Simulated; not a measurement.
## The antisite V_O (site 1) in CaV2O6 (C2/m) at charge +1

Aim: the structure, spin and electronic states of V_O (site 1) in CaV2O6 (C2/m) with charge +1. The model is a cell of 108 host atoms with 1 O taken out and 1 V put in.

Calculated with an electronic-structure code; plane-wave PAW DFT, PBEsol and HSE06; relaxation and single points of a defect supercell at fixed charge in a uniform background.

Report form: the programs' logs are mostly left out.

In doubt: the hybrid run may have settled on a false gap or state (step 4), so the values of those runs are not to be relied on.

**1. The starting structure**

The cell holds 108 atoms: 12 Ca, 25 V and 71 O. Its edges and angles: a = 10.850 Å, b = 11.018 Å, c = 14.332 Å, α = 101.4°, β = 90.0°, γ = 109.2°. It derives from CaV2O6 (space group C2/m). Nearest the centre at fractional (0.457, 0.371, 0.432): V44 at 0.00 Å, V39 at 1.68 Å, Ca100 at 2.34 Å, Ca64 at 2.34 Å, O41 at 2.68 Å, O5 at 2.68 Å, O45 at 2.69 Å, O69 at 2.96 Å. The cell carries charge +1.

The host's dielectric constants go in as inputs: principal values (3.38, 3.74, 4.53) for the electrons alone, principal values (7.44, 9.29, 17.15) with the ions, computed on the host (DFPT, PBEsol).

The cell's shortest repeat is 10.8 Å.

**2. Geometry, PBEsol**

Each atom starts 0.03 Å or so off its site in a random direction. Forces are taken at the zone centre alone. The cell holds 1 electron fewer than the neutral one, with a uniform background that keeps it neutral on the whole.

qp1.relax/input.yaml reads:

```yaml
crystal:
  lattice:
    - [0.0, -3.61655484, 0.0]
    - [-5.20269875, 1.80827742, -0.10882952]
    - [1.64344372, 0.0, -6.97519476]
  atoms:
    - { symbol: Ca, position: [0.0, 0.0, 0.0] }
    - { symbol: V, position: [0.754518, 0.509037, 0.325233] }
    - { symbol: V, position: [0.245482, 0.490963, 0.674767] }
    - { symbol: O, position: [0.240474, 0.480947, 0.396347] }
    - { symbol: O, position: [0.759526, 0.519053, 0.603653] }
    - { symbol: O, position: [0.628562, 0.257123, 0.135573] }
    - { symbol: O, position: [0.891622, 0.783244, 0.250972] }
    - { symbol: O, position: [0.371438, 0.742877, 0.864427] }
    - { symbol: O, position: [0.108378, 0.216756, 0.749028] }
  supercell: [3, 2, 2]
  defects: [{ substitution: { at: 43, symbol: V } }]
total_charge: 1
basis:
  ecutwfc: 420
  xc_grid: 2
hamiltonian:
  xc: pbesol
kpoints:
  mp_grid: { grid: [1, 1, 1] }
scf:
  occupations: { method: fixed }
  max_iter: 80
output:
  forces: true
  charged_corrections:
    epsilon: [[3.38, 0.0, 0.03], [0.0, 4.53, 0.0], [0.03, 0.0, 3.74]]
    static_epsilon: [[7.76, 0.0, 0.7], [0.0, 17.15, 0.0], [0.7, 0.0, 8.97]]
    defect_position: [0.45223, 0.356689, 0.438445]
relax:
  f_tol: 0.02
  max_steps: 60
  random_displacement: { amplitude: 0.03, seed: 6411 }
checkpoint:
  write: "../qp1.relax.run"
  compress: false
  write_wavefunctions: true
  write_every: 100000
```

Command:

```console
$ dft run input.yaml --threads 32 --pin off --max-ram 131891MiB --backend cuda --events-out ev --progress --plain --runs-dir out
```

It took 26 s on 1 × NVIDIA GB200 with 32 threads of Arm Neoverse V2, shared host; peak memory 1.7 GiB.

Relaxation path (22 of 30):

```csv
step,energy less that of the first step (eV),largest force component (eV/Å)
1,0.0000,8.1077
2,-3.0062,3.9111
4,-6.0090,1.8806
5,-6.8821,1.8673
7,-7.8759,0.5305
8,-8.0392,1.0911
9,-8.1284,0.6927
11,-8.7281,1.1290
12,-9.2154,1.4798
13,-9.7637,1.4095
15,-10.5173,0.3512
16,-10.7084,0.8061
18,-11.0315,0.4381
19,-11.0169,1.1007
20,-11.1342,0.2383
22,-11.2811,0.2774
23,-11.3133,0.4600
24,-11.3362,0.3156
26,-11.3495,0.0634
27,-11.3503,0.0505
29,-11.3521,0.0060
30,-11.3521,0.0060
```

Relaxation step 19 was tried and not accepted.

The atoms that moved most (Å, from the sites as typed, ahead of the random displacement, the mean shift of all atoms taken out):

```csv
atom,dx,dy,dz,length
V44,1.393,1.866,-0.284,2.346
O16,0.135,-0.225,0.656,0.706
O45,-0.077,0.310,-0.390,0.504
Ca64,-0.442,0.083,-0.208,0.495
O9,-0.038,-0.354,-0.151,0.387
O8,-0.020,-0.208,-0.217,0.301
O33,-0.252,0.150,0.010,0.293
O41,-0.128,0.042,-0.261,0.293
```

The largest force component ends at 0.0060 eV/Å, within the tolerance of 0.02 eV/Å. The energy fell by 11.35 eV, counted from the randomly displaced start.

Neighbours of V44 at the end:

```csv
atom,distance (Å)
O16,1.968
O45,2.038
O9,2.046
O15,2.076
O8,2.093
O5,2.120
V3,2.384
V39,2.471
```

**3. Levels and charges at this geometry**

This run also reports how far each state near the gap is spread.

qp1.semi/input.yaml reads:

```yaml
crystal:
  checkpoint: "../qp1.relax.run"
  host: checkpoint
total_charge: 1
basis:
  ecutwfc: 420
  xc_grid: 2
hamiltonian:
  xc: pbesol
kpoints:
  mp_grid: { grid: [1, 1, 1] }
scf:
  occupations: { method: fixed }
  max_iter: 80
output:
  forces: true
  charged_corrections:
    epsilon: [[3.38, 0.0, 0.03], [0.0, 4.53, 0.0], [0.03, 0.0, 3.74]]
    static_epsilon: [[7.76, 0.0, 0.7], [0.0, 17.15, 0.0], [0.7, 0.0, 8.97]]
    defect_position: [0.45223, 0.356689, 0.438445]
  eigenvalues: true
  eigenstates: { localisation: true }
checkpoint:
  read: "../qp1.relax.run"
  write: "../qp1.semi.run"
  compress: false
  write_wavefunctions: false
  write_every: 100000
```

It took 1.9 s on 1 × NVIDIA GB200 with 32 threads; peak memory 1.5 GiB.

From eigenstates.tsv, first k-point; energies on the run's zero. The participation number counts the atoms that a state is spread over, of 108; bands count from 0.

```csv
spin,band,energy (eV),occupation,participation,largest share on,share
both,429,3.676,2.00,20.3,O80,0.11
both,430,3.710,2.00,27.4,O53,0.08
both,431,3.777,2.00,24.3,O60,0.07
both,432,5.627,2.00,4.6,V44,0.37
both,433,6.125,2.00,6.1,V44,0.31
both,434,6.410,2.00,7.4,V39,0.29
both,435,6.493,0.00,14.4,V3,0.14
both,436,6.581,0.00,10.8,V65,0.25
both,437,6.614,0.00,7.7,V29,0.29
both,438,6.641,0.00,17.2,V101,0.14
both,439,6.661,0.00,23.7,V74,0.10
```

Under PBEsol at the zone centre alone, the highest filled state is spread over 7 of 108 atoms, and the lowest empty one, 0.08 eV above it, is spread over 14 of 108 atoms.

**4. Single point, HSE06**

Exact exchange opens the gap and lessens the self-interaction that spreads bound carriers; this run is a single point, since a relaxation would cost many times more. This run also reports how far each state near the gap is spread.

qp1.hyb/input.yaml, as its differences from qp1.semi/input.yaml of step 3:

```diff
@@ -8,3 +8,3 @@
 hamiltonian:
-  xc: pbesol
+  xc: hse06
 kpoints:
@@ -24,3 +24,3 @@
   read: "../qp1.relax.run"
-  write: "../qp1.semi.run"
+  write: "../qp1.hyb.run"
   compress: false
```

Run time: 19 s. Hardware: 1 × NVIDIA GB200 with 32 threads; peak memory 3 GiB; 58 s of CPU time.

Under HSE06 at the zone centre alone the largest force component on this structure is 1.14 eV/Å, so it isn't at rest in these settings.

Under HSE06 at the zone centre alone, the highest filled state is spread over 5 of 108 atoms, and the lowest empty one, 0.83 eV above it, is spread over 9 of 108 atoms.

**5. Summary of results**

```json
{
  "charge": "+1",
  "total moment": "none, the run has no spin polarisation",
  "energy gained in the first finished relaxation of this state as set up": "11.35 eV, from the randomly displaced start",
  "largest displacement from the ideal sites (PBEsol)": "2.35 Å",
  "neighbours of V44 (PBEsol)": "O 1.97, O 2.04, O 2.05, O 2.08, O 2.09, O 2.12 Å",
  "move of V44 off its site": "2.35 Å",
  "highest filled state at the first k-point (PBEsol, zone centre alone)": "spread over 7 of 108 atoms",
  "lowest empty state at the first k-point (PBEsol, zone centre alone)": "0.08 eV above it, spread over 14 of 108 atoms",
  "highest filled state at the first k-point (HSE06, zone centre alone)": "spread over 5 of 108 atoms",
  "lowest empty state at the first k-point (HSE06, zone centre alone)": "0.83 eV above it, spread over 9 of 108 atoms"
}
```

In words: At charge +1 the cell relaxes by 11.35 eV from its start (a figure that depends in part on that start) in its first finished relaxation; after the last one (PBEsol) atoms stand up to 2.35 Å from the ideal sites; at the first k-point (PBEsol, zone centre alone) the highest filled state is spread over 7 of 108 atoms and the lowest empty one lies 0.08 eV above it. The energy fell by 11.352 eV from the randomly displaced start; against the sites as typed, V44 ends farthest off, by 2.35 Å, once the mean shift is taken out. V44 ends 2.35 Å from where it was put, so the defect's name tells the start alone. Filled and empty levels lie under 1 eV apart, and no spin-polarised run was made, so a triplet could lie lower. Limits (PBEsol results): sampling at the zone centre alone can move energies of charged and open-shell states by tenths of an eV or more in cells of this size; PBEsol makes the gap too small and tends to spread out bound carriers.

[Logs are printed without paths, hosts, clocks, repeated set-up lines and the standing remarks that a program may print on its own settings, such as how far it seeks lower states.]

[Hosts, paths, dates, database ids (printed as entryN), source tags and the programs' standing remarks are cut or masked in the printed files.]

[A defect's name tells the site on which it was built; relaxed atoms can leave that site.]

[For some hosts the program warned that the k-mesh of the response run may be too coarse for force constants and the static dielectric constant; such warnings are not shown here.]
